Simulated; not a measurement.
**How the geometry moves the gap of Bi2Te3 (Tellurobismuthite)**

Aim: gaps of Bi2Te3 (Tellurobismuthite) at the database cell and after a full relaxation.

Program: an electronic-structure code. Level of theory: PBE, HSE06 and G0W0, plane waves, PAW. Results are calculated unless marked as measured.

**What was measured.**

- Gap 0.14 eV: indirect optical gap from Tauc plot; FTIR optical absorption; 300 K; ceramic (individual Bi2Te3) (“Metavalently bonded tellurides: the essence of improved thermoelectric performance in elemental Te”, 2024, pmc:11014947).

- Gap 130 meV: fundamental gap, lower end of quoted experimental range; earlier experiments; bulk crystal (quoted in “Bulk Band Structure of Bi2Te3”, 2014, arxiv:1403.3050).

- Gap 175 ± 10 meV: direct gap in the mirror planes; Landau level spectroscopy, quoted from earlier work; film (quoted in “Electronic band structure of Sb2Te3”, 2023, arxiv:2312.07402).

- Gap 145 meV: indirect bulk gap, separation between bulk valence band and bulk conduction band from ARPES; ARPES (He I, 21.2 eV); 300 K; film (10 quintuple layer MBE film, air-exposed for 5 min so that the conduction band is occupied) on BaF2 (111) (“Intrinsic conduction through topological surface states of insulating Bi2Te3 epitaxial thin films”, 2014, arxiv:1410.1356).

- Gap 170 meV: fundamental gap, upper end of quoted experimental range; earlier experiments; bulk crystal (quoted in “Bulk Band Structure of Bi2Te3”, 2014, arxiv:1403.3050).

This is a selection; 1 further report is not listed.

**1. Starting point**

The structure is trigonal, space group R-3m (No. 166). Conventional cell: a = 4.386 Å, b = 4.386 Å, c = 30.497 Å, α = 90.00°, β = 90.00°, γ = 120.00°. Nearest to Bi lie 6 Te at 3.07 to 3.25 Å. Te has 6 Bi at 3.25 Å nearest. Nearest to Te lie 3 Bi at 3.07 Å. Farther neighbours and most contacts between anions are not listed.

The cell and positions come from the Crystallography Open Database and are kept as given unless a step says otherwise. Spin-orbit coupling is left out unless a step names it. The default PAW set here is soft_2. Its files were made with PBE.

**2. PBE bands at the given cell**

Levels along a band path, at the cheap level, show where the edges lie and whether the meshes to come will hold them.

This step: DFT, PBE, plane waves, PAW.

Input file input.yaml:

```yaml
crystal:
  lattice:
    - [2.193, 1.2661291403, 10.1656666667]
    - [-2.193, 1.2661291403, 10.1656666667]
    - [0.0, -2.5322582807, 10.1656666667]
  atoms:
    - { symbol: Bi, position: [0.4, 0.4, 0.4] }
    - { symbol: Bi, position: [0.6, 0.6, 0.6] }
    - { symbol: Te, position: [0.0, 0.0, 0.0] }
    - { symbol: Te, position: [0.2095, 0.2095, 0.2095] }
    - { symbol: Te, position: [0.7905, 0.7905, 0.7905] }
kpoints:
  mp_grid: { grid: [6, 6, 6] }
  band_path:
    path:
      - [[0.0, 0.0, 0.0], [0.5, 0.5, 0.5], [0.82299161, 0.17700839, 0.5]]
      - [[0.5, -0.17700839, 0.17700839], [0.5, 0.0, 0.0], [0.0, 0.0, 0.0], [0.3385042, -0.3385042, 0.0]]
      - [[0.6614958, 0.0, 0.3385042], [0.5, 0.0, 0.5], [0.0, 0.0, 0.0]]
    npoints: 10
hamiltonian:
  xc: pbe
scf:
  occupations: { method: fermi_dirac, width: 0.02 }
  n_extra_bands: 5
output:
  eigenvalues: true
  forces: true
  stress: true
  write_density: true
  write_potential: true
  elf: true
  volumetric_format: npy
```

Launch:

```
> dft run input.yaml --threads 3 --pin off --max-ram 92160MiB --backend cuda --events-out ev --progress --plain --runs-dir out --devices 1 --max-vram 13GiB
```

Numbers of over 12 decimals in the logs are rounded to 6 here.

The program printed:

```text
basis.fft_grid_basis auto: the FFT boxes are laid along the combinations [[1, -1, 0], [0, 1, 0], [0, -1, 1]] of the cell's own vectors, 4.386, 10.476 and 4.386 Å long. The dense box has 30×72×30 points. Along the cell's own vectors, as sized, it would have 72×72×72, 5.76 times as many. Of the 12 symmetry operations that the crystal satisfies within crystal.symmetry.tolerance (time reversal apart; of a slab, those tha [...]
scf.n_extra_bands = 5 over 39 filled bands (N_el = 78.0): the run solves 44 bands
GPUs: using 1 of 1 available (devices: 1).
Engine: dft, x86_64-unknown-linux-gnu
Pseudopotentials: kind: paw
Pseudopotential: Bi, paw, valence charge 15, recommended cutoff 420 eV (normal), Bi.paw
Pseudopotential: Te, paw, valence charge 16, recommended cutoff 420 eV (normal), Te.paw
Functional definition: PBE
  parameter kappa = 0.804
  parameter beta = 0.066725
  exchange = pbe_x(kappa = kappa, mu = beta*pi^2/3)
  correlation = pbe_c(beta = beta)
device memory: the entry about to start is reckoned to put 2.9 GiB on a device that reports 48.7 GiB free (of which the cap on the GPU budget leaves the run 13.0 GiB)
GPU FFT provider: cuFFT
GPU libraries: cuBLAS 13.8.2, cuFFT 12.4.0, cuSOLVER 12.3.4
Crystal: 5 atoms, lattice volume = 169.357 Å³
Basis set: ecut = 420 eV, 3345 PW (Γ), FFT grids on a1−a2, a2, −a2+a3, exchange–correlation on 60×144×60 points (8 copies of the dense FFT grid, shifted against one another)
Bands: 44, of which v1, the nominal top of the filled ones, is band 39 counted from 1 (38 counted from 0)
Symmetry: 12 space group operations
Space group: R-3m (ITA 166), of the structure as read, at distance tolerance 5.5e-5 Å
k-points: 32 of 216
Non-local potential: Bi, projectors of the file, l = 0: 2, l = 1: 2, l = 2: 2, l = 3: 2
Non-local potential: Te, projectors of the file, l = 0: 2, l = 1: 2, l = 2: 2, l = 3: 2
PAW form: soft (Blöchl's): semilocal exchange-correlation on the pseudo side does not see the compensation charge
PAW one-centre angular grid: Bi, 590 points (default); XC on 64 Gauss nodes
PAW one-centre angular grid: Te, 590 points (default); XC on 64 Gauss nodes
Initial density: superposition of atomic densities (neutral atoms: chi_scale 0, normalization atom), corrected by the library's trained network
Initial wavefunctions: pseudopotential atomic-orbital guess
GPU buffer pool allocated for 64800 grid points (all kernels)
GPU transforms: local potential and band sums: pruned to the plane-wave sphere, on 30×72×30
Functional: x = pbe(κ = 0.804, μ = 0.219515), c = pbe(β = 0.066725)
SCF iter   1: F=—  HF=-45734.110486 eV  |F-HF|=—  |Δ(HF+E_count)|=         —  Δρ=9.92e-4  dr2=2.39e-3  ethr=1.77e-3  ⟨swp⟩=8.5  Hψ=5977  notcnv=0
preconditioner: auto → Resta (q_TF=auto, 2.398 Å⁻¹)  ε∞=5.0  [insulator: Δε(μ)=0.295 eV  Ē_g=7.574 eV  σ=0.020 eV  W_gap=1.00  n_scr=42 (ndim 8)  ℏωp=15.1 eV  f_vac=0.015  D(μ)=0.00/eV (n_scr^D=0)  ε∞_Penn≈5.0]
SCF iter   2: F=—  HF=-45734.108058 eV  |F-HF|=—  |Δ(HF+E_count)|=   2.43e-3  Δρ=5.25e-4  dr2=5.42e-4  ethr=3.07e-6  ⟨swp⟩=3.0  Hψ=3263  notcnv=0
SCF iter   3: F=—  HF=-45734.108427 eV  |F-HF|=—  |Δ(HF+E_count)|=   3.69e-4  Δρ=2.05e-4  dr2=1.11e-4  ethr=6.95e-7  ⟨swp⟩=2.0  Hψ=2176  notcnv=0
SCF iter   4: F=—  HF=-45734.108280 eV  |F-HF|=—  |Δ(HF+E_count)|=   1.47e-4  Δρ=8.15e-5  dr2=1.80e-5  ethr=1.43e-7  ⟨swp⟩=2.0  Hψ=1695  notcnv=0
SCF iter   5: F=—  HF=-45734.108667 eV  |F-HF|=—  |Δ(HF+E_count)|=   3.87e-4  Δρ=3.70e-5  dr2=4.11e-6  ethr=2.31e-8  ⟨swp⟩=2.0  Hψ=1856  notcnv=0
SCF iter   6: F=—  HF=-45734.108669 eV  |F-HF|=—  |Δ(HF+E_count)|=   1.64e-6  Δρ=9.41e-6  dr2=1.77e-7  ethr=5.27e-9  ⟨swp⟩=3.0  Hψ=2671  notcnv=0
SCF iter   7: F=-45734.108669 eV  HF=-45734.108669 eV  |F-HF|=1.02e-8  |Δ(HF+E_count)|=   2.67e-7  Δρ=2.25e-6  dr2=1.21e-8  ethr=1.28e-10  ⟨swp⟩=13.6  Hψ=14930  notcnv=0
SCF 1 converged in 7 iterations: F = -45734.108669 eV  dr2 = 1.21e-8
[...]
device memory: the entry about to start is reckoned to put 2.7 GiB on a device that reports 47.5 GiB free (of which the cap on the GPU budget leaves the run 13.0 GiB)
NSCF: frozen V_eff on 73 k-points
SCF converged after 7 iterations
Free energy (F): -45734.108669 eV
Harris-Foulkes:  -45734.108669 eV  (|F-HF|=1.02e-8)
Internal energy: -45734.108667 eV  (E = F + TS)
E sigma→0 (E₀):  -45734.108668 eV
Entropy (-TS):   -0.000002 eV (-0.000 meV/atom)
Fermi energy:    9.463569 eV
--- Per-component energies (eV) ---
  E_band       = -991.203441
  E_kinetic    = 1144.357257
  E_local      = -6864.285182  (includes V_loc(G=0)·N_el)
  E_nonlocal   = 191.558014
  E_hartree    = 3425.222833
  E_xc         = -676.521135
  E_vxc        = -601.948149  (∫ρ·V_xc dr)
  E_paw        = -35312.415321  (= ΣΔE_a)
  E_vpaw       = -1711.330630  (= ΣTr[D̂ρ^β])
  E_aug_tail   = -0.001460  (compensation charges beyond the density's cutoff)
  E_ewald      = -7642.023672
  E_smearing   = -0.000002  (= −TS)
  E_closure    = 0.000000  (closes the sum)
  Σ components = -45734.108669   (vs F -45734.108669, Δ=0.00e0)
--- Forces (eV/Å), atoms counted from 1 ---
  atom   1  Bi     0.00000000    -0.00000000     0.02504777
  atom   2  Bi     0.00000000     0.00000000    -0.02504777
  atom   3  Te    -0.00000000    -0.00000000    -0.00000000
  atom   4  Te     0.00000000    -0.00000000     0.03813222
  atom   5  Te     0.00000000     0.00000000    -0.03813222
  max |Σ_I F_I| component: 1.39e-17 eV/Å
--- Stress (GPa, compression-positive) ---
        1.960041       0.000000      -0.000000
        0.000000       1.960041       0.000000
       -0.000000       0.000000       1.784027
  P = ⅓ Tr σ = 1.9014 GPa (19.014 kbar)
--- Band table (eV; the first three rows and the last of 32) ---
  k-point 0: bands = [... 35 lower, 7.6100, 8.4485, 8.4485, 9.3176, 9.6095, 9.9686, 9.9686, 11.2879, ... 1 higher]
  k-point 1: bands = [... 35 lower, 7.8743, 8.2304, 8.3334, 8.7676, 10.4825, 10.6847, 10.8197, 11.3400, ... 1 higher]
  k-point 2: bands = [... 35 lower, 6.7631, 7.9077, 8.3818, 8.7047, 10.1797, 10.5791, 11.1348, 12.0572, ... 1 higher]
  k-point 31: bands = [... 35 lower, 7.9047, 8.1573, 8.1573, 8.8751, 10.1606, 10.4508, 10.4508, 10.9608, ... 1 higher]
```

It took 13 s on 1 × NVIDIA H100 80GB HBM3 (shared by 6 runs) with 3 threads of AMD EPYC 7R13 (Zen 3), shared host; peak memory 1 GiB; 4.4 s of CPU time.

Reading the cycles: dr2 is the Hartree energy of the density residual (eV), the measure of convergence; HF is the Harris–Foulkes estimate of the energy, which meets the free energy F at convergence.

This step gave:

```
pressure             : 1.901 GPa
filled bands         : 39
gap                  : 0.2919 eV
valence top at       : Γ
conduction bottom at : Γ
least direct gap     : 0.2919 eV
```

The gap is direct, at Γ.

**3. Relaxing cell and ions**

Gaps follow bond lengths, so the structure is brought to rest first.

This step: DFT, PBE-D3(BJ), plane waves, PAW.

Input file input.yaml:

```yaml
crystal:
  lattice:
    - [2.193, 1.2661291403, 10.1656666667]
    - [-2.193, 1.2661291403, 10.1656666667]
    - [0.0, -2.5322582807, 10.1656666667]
  atoms:
    - { symbol: Bi, position: [0.4, 0.4, 0.4] }
    - { symbol: Bi, position: [0.6, 0.6, 0.6] }
    - { symbol: Te, position: [0.0, 0.0, 0.0] }
    - { symbol: Te, position: [0.2095, 0.2095, 0.2095] }
    - { symbol: Te, position: [0.7905, 0.7905, 0.7905] }
kpoints:
  mp_grid: { grid: [6, 6, 6] }
hamiltonian:
  xc: pbe
  dispersion: d3bj
scf:
  occupations: { method: fermi_dirac, width: 0.02 }
relax:
  f_tol: 0.01
  max_steps: 60
  cell: {}
```

The program printed:

```text
[...]
GPUs: using 1 of 1 available (devices: 1).
[...]
GPU FFT provider: cuFFT
GPU libraries: cuBLAS 13.8.2, cuFFT 12.4.0, cuSOLVER 12.3.4
Crystal: 5 atoms, lattice volume = 169.357 Å³
Basis set: ecut = 420 eV, 3345 PW (Γ), FFT grids on a1−a3, a2−a3, a3, exchange–correlation on 60×60×144 points (8 copies of the dense FFT grid, shifted against one another)
Bands: 47, of which v1, the nominal top of the filled ones, is band 39 counted from 1 (38 counted from 0)
Symmetry: 12 space group operations
[...]
k-points: 32 of 216
[...]
GPU buffer pool allocated for 64800 grid points (all kernels)
[...]
SCF iter   1: F=—  HF=-45736.347879 eV  |F-HF|=—  |Δ(HF+E_count)|=         —  Δρ=9.58e-4  dr2=2.30e-3  ethr=1.77e-3  ⟨swp⟩=11.7  Hψ=7365  notcnv=0
[...]
SCF iter   7: F=-45736.347112 eV  HF=-45736.347112 eV  |F-HF|=1.60e-8  |Δ(HF+E_count)|=   2.93e-7  Δρ=2.71e-6  dr2=2.09e-8  ethr=1.28e-10  ⟨swp⟩=5.0  Hψ=5283  notcnv=0
SCF 1 converged in 7 iterations: F = -45736.347112 eV  dr2 = 2.09e-8
[...]
relax step   1: F+E_penalty+E_count = -45736.34711187 eV  Δ(F+E_penalty+E_count) = +0.000e0 eV  max|allowed force component| = 3.849e-2 eV/Å  Δτ_max = 0.0000 Å  P = -0.315 GPa  Ω = 169.357 Å³  (7 SCF iters, dr2 threshold 1.00e-7 eV, accepted)
[...]
relax step   2: F+E_penalty+E_count = -45736.34784031 eV  Δ(F+E_penalty+E_count) = -7.284e-4 eV  max|allowed force component| = 6.771e-2 eV/Å  Δτ_max = 0.0064 Å  P = +0.249 GPa  Ω = 167.818 Å³  energy of the carried Pulay correction = +2.702e-4 eV  (5 SCF iters, dr2 threshold 5.00e-7 eV, accepted)
[...]
relax step   4: F+E_penalty+E_count = -45736.34849595 eV  Δ(F+E_penalty+E_count) = +1.718e-4 eV  max|allowed force component| = 8.163e-3 eV/Å  Δτ_max = 0.0000 Å  P = +0.003 GPa  Ω = 168.325 Å³  stress off target by 2.75e-2 GPa  SCF on the basis re-selected at this cell (its energy is not comparable with the rows above)  (6 SCF iters)
basis re-selected at this cell: Δ(F+E_penalty+E_count) = +1.718e-4 eV, ΔP = +0.000 GPa vs the last step (what re-selecting the basis moved, of the pressure what is left beyond the Pulay correction that the steps carried, after the strain that the cell walked since its last selection, with what the two solves' SCF thresholds leave and, on support functions, any second-order correction that the steps lacked; it is no m [...]
SCF converged after 6 iterations
Free energy (F): -45736.348496 eV
[...]
Internal energy: -45736.348493 eV  (E = F + TS)
E sigma→0 (E₀):  -45736.348494 eV
Entropy (-TS):   -0.000003 eV (-0.001 meV/atom)
Fermi energy:    9.549547 eV
[...]
--- Forces (eV/Å), atoms counted from 1 ---
  atom   1  Bi     0.00000000     0.00000000    -0.00216695
  atom   2  Bi    -0.00000000    -0.00000000     0.00216695
  atom   3  Te     0.00000000     0.00000000     0.00000000
  atom   4  Te     0.00000000     0.00000000    -0.00816312
  atom   5  Te    -0.00000000    -0.00000000     0.00816312
  max |Σ_I F_I| component: 0.00e0 eV/Å
--- Stress (GPa, compression-positive) ---
        0.018825       0.000000       0.000000
        0.000000       0.018825       0.000000
        0.000000       0.000000      -0.027522
  P = ⅓ Tr σ = 0.0034 GPa (0.034 kbar)
--- Band table (eV; the first three rows and the last of 32) ---
  k-point 0: bands = [... 35 lower, 7.6734, 8.5217, 8.5217, 9.4122, 9.6869, 10.0441, 10.0441, 11.3731, ... 4 higher]
  k-point 1: bands = [... 35 lower, 7.9484, 8.3025, 8.4331, 8.8648, 10.5855, 10.7696, 10.9144, 11.4313, ... 4 higher]
  k-point 2: bands = [... 35 lower, 6.8387, 8.0004, 8.4635, 8.8061, 10.2729, 10.6727, 11.2575, 12.1479, ... 4 higher]
  k-point 31: bands = [... 35 lower, 7.9728, 8.2234, 8.2234, 8.9736, 10.2431, 10.5396, 10.5396, 11.0508, ... 4 higher]
--- Relaxed structure (3 steps of the walk, 3 accepted, 1 SCFs on fresh bases) ---
  F+E_penalty+E_count = -45736.34849595 eV   max|allowed force component| = 8.163e-3 eV/Å   (the final SCF, on the basis selected at the relaxed cell)
  cell:  # Å, volume = 168.3247 Å³
    - [2.191760, 1.265413, 10.115124]
    - [-2.191760, 1.265413, 10.115124]
    - [0, -2.530827, 10.115124]
  atoms:
    - { symbol: Bi, position: [0.400039, 0.400039, 0.400039] }
    - { symbol: Bi, position: [0.599961, 0.599961, 0.599961] }
    - { symbol: Te, position: [0, 0, 0] }
    - { symbol: Te, position: [0.209460, 0.209460, 0.209460] }
    - { symbol: Te, position: [0.790540, 0.790540, 0.790540] }
```

Elapsed: 8.1 s, on 1 × NVIDIA H100 80GB HBM3 (shared by 6 runs) with 3 threads; peak memory 0.99 GiB; 8.6 s of CPU time.

Step by step:

```tsv
step	energy less that of the first step (eV)	largest force component (eV/Å)	pressure (GPa)	volume (Å³)
1	0.0000	0.0385	-0.32	169.36
2	-0.0007	0.0677	0.25	167.82
3	-0.0016	0.0081	0.00	168.32
4*	-0.0014	0.0082	0.00	168.32
```

Relaxation steps marked * repeat the geometry before them on a plane-wave basis chosen anew for their cell, so energy and pressure can jump there.

The run keeps the 12 symmetry operations that it works with, so distortions that break them were not tested.

```tsv
conventional cell, symmetrised	before	after	change
a (Å)	4.386	4.384	-0.1 %
b (Å)	4.386	4.384	-0.1 %
c (Å)	30.497	30.345	-0.5 %
volume (Å³/atom)	33.87	33.66	-0.6 %
```

**4. PBE at the relaxed cell**

This step: DFT, PBE, plane waves, PAW.

Input file input.yaml:

```yaml
crystal:
  lattice:
    - [2.1917602314, 1.2654133596, 10.1151241734]
    - [-2.1917602314, 1.2654133596, 10.1151241734]
    - [0.0, -2.5308267192, 10.1151241734]
  atoms:
    - { symbol: Bi, position: [0.400038978, 0.400038978, 0.400038978] }
    - { symbol: Bi, position: [0.599961022, 0.599961022, 0.599961022] }
    - { symbol: Te, position: [0.0, 0.0, 0.0] }
    - { symbol: Te, position: [0.2094596341, 0.2094596341, 0.2094596341] }
    - { symbol: Te, position: [0.7905403659, 0.7905403659, 0.7905403659] }
kpoints:
  mp_grid: { grid: [6, 6, 6] }
  band_path:
    path:
      - [[0.0, 0.0, 0.0], [0.5, 0.5, 0.5], [0.82299161, 0.17700839, 0.5]]
      - [[0.5, -0.17700839, 0.17700839], [0.5, 0.0, 0.0], [0.0, 0.0, 0.0], [0.3385042, -0.3385042, 0.0]]
      - [[0.6614958, 0.0, 0.3385042], [0.5, 0.0, 0.5], [0.0, 0.0, 0.0]]
    npoints: 10
hamiltonian:
  xc: pbe
scf:
  occupations: { method: fermi_dirac, width: 0.02 }
  n_extra_bands: 5
output:
  eigenvalues: true
  forces: true
  stress: true
```

The program printed:

```text
[...]
GPUs: using 1 of 1 available (devices: 1).
[...]
GPU FFT provider: cuFFT
GPU libraries: cuBLAS 13.8.2, cuFFT 12.4.0, cuSOLVER 12.3.4
Crystal: 5 atoms, lattice volume = 168.325 Å³
Basis set: ecut = 420 eV, 3297 PW (Γ), FFT grids on a1−a3, a2−a3, a3, exchange–correlation on 60×60×144 points (8 copies of the dense FFT grid, shifted against one another)
[...]
k-point 0: bands = [... 35 lower, 7.6734, 8.5217, 8.5217, 9.4122, 9.6868, 10.0441, 10.0441, 11.3731, ... 1 higher]
  k-point 1: bands = [... 35 lower, 7.9484, 8.3025, 8.4331, 8.8648, 10.5854, 10.7696, 10.9144, 11.4312, ... 1 higher]
  k-point 2: bands = [... 35 lower, 6.8387, 8.0004, 8.4635, 8.8061, 10.2729, 10.6727, 11.2575, 12.1478, ... 1 higher]
  k-point 31: bands = [... 35 lower, 7.9728, 8.2234, 8.2234, 8.9736, 10.2430, 10.5396, 10.5396, 11.0507, ... 1 higher]
[key lines of the parts left out:]
SCF converged after 7 iterations
Free energy (F): -45734.095627 eV
Fermi energy:    9.549518 eV
P = ⅓ Tr σ = 2.2462 GPa (22.462 kbar)
```

Elapsed: 15 s, on 1 × NVIDIA H100 80GB HBM3 (shared by 6 runs) with 3 threads; peak memory 0.94 GiB.

Numbers from this step:

```yaml
pressure: 2.246 GPa
gap: 0.2746 eV
valence_top_at: Γ
conduction_bottom_at: Γ
least_direct_gap: 0.2746 eV
```

The gap is direct, at Γ.

**5. HSE06 at the relaxed cell**

The screened hybrid is the usual rung above semilocal functionals: a quarter of exact exchange, cut off beyond a few ångström.

This step: DFT, HSE06, plane waves, PAW.

Input file input.yaml:

```yaml
crystal:
  lattice:
    - [2.1917602314, 1.2654133596, 10.1151241734]
    - [-2.1917602314, 1.2654133596, 10.1151241734]
    - [0.0, -2.5308267192, 10.1151241734]
  atoms:
    - { symbol: Bi, position: [0.400038978, 0.400038978, 0.400038978] }
    - { symbol: Bi, position: [0.599961022, 0.599961022, 0.599961022] }
    - { symbol: Te, position: [0.0, 0.0, 0.0] }
    - { symbol: Te, position: [0.2094596341, 0.2094596341, 0.2094596341] }
    - { symbol: Te, position: [0.7905403659, 0.7905403659, 0.7905403659] }
kpoints:
  mp_grid: { grid: [4, 4, 4] }
  band_path:
    path:
      - [0.0, 0.0, 0.0]
      - [0.5, 0.5, 0.5]
      - [0.82299161, 0.17700839, 0.5]
      - [0.5, -0.17700839, 0.17700839]
      - [0.5, 0.0, 0.0]
      - [0.3385042, -0.3385042, 0.0]
      - [0.6614958, 0.0, 0.3385042]
      - [0.5, 0.0, 0.5]
    npoints: 1
hamiltonian:
  xc: hse06
scf:
  occupations: { method: fixed }
  n_extra_bands: 5
output:
  eigenvalues: true
```

The program printed:

```text
[...]
GPUs: using 1 of 1 available (devices: 1).
[...]
davidson cushion auto → on  (no smearing: the cushion is to keep the highest requested band from converging to the state above it; pin scf.eigensolver.cushion to override)
[...]
GPU FFT provider: cuFFT
GPU libraries: cuBLAS 13.8.2, cuFFT 12.4.0, cuSOLVER 12.3.4
Crystal: 5 atoms, lattice volume = 168.325 Å³
Basis set: ecut = 420 eV, 3297 PW (Γ), FFT grids on a1−a3, a2−a3, a3
[...]
Fermi energy:    9.167361 eV
[...]
--- Band table (eV; the first three rows and the last of 13) ---
  k-point 0: bands = [... 35 lower, 7.1676, 8.0964, 8.0964, 9.1674, 9.7898, 10.0739, 10.0739, 11.5664, ... 1 higher]
  k-point 1: bands = [... 35 lower, 6.9493, 7.9807, 8.1842, 8.4918, 10.5438, 10.9730, 10.9883, 12.1502, ... 1 higher]
  k-point 2: bands = [... 35 lower, 5.8325, 6.4599, 8.0528, 8.5921, 10.0806, 10.5353, 12.4168, 12.4461, ... 1 higher]
  k-point 12: bands = [... 35 lower, 7.5534, 7.7826, 7.7826, 8.7476, 10.3163, 10.6061, 10.6061, 11.1826, ... 1 higher]
[key lines of the parts left out:]
Free energy (F): -45754.814491 eV
```

Wall time 45 s (1 × NVIDIA H100 80GB HBM3 (shared by 6 runs) with 3 threads); peak memory 1.8 GiB.

This step gave:

```yaml
gap: 0.6224 eV
valence_top_at: Γ
conduction_bottom_at: Γ
least_direct_gap: 0.6224 eV
```

The gap stands +0.35 eV against PBE.

[end of part 1 of 2]

[Paths, hosts, dates, memory and timing lines, banners, echoed tables and standing remarks are left out of the program output.]

[Logs are printed without paths, hosts, clocks, repeated set-up lines and the standing remarks that a program may print on its own settings, such as how far it seeks lower states.]

[Runs of the session that timed out or met a known fault of the program may be left out.]

[Cells called generated may have been cut or substituted from an entry of the Crystallography Open Database or the Materials Project.]

[Hosts, paths, dates, database ids (printed as entryN), source tags and the programs' standing remarks are cut or masked in the printed files.]
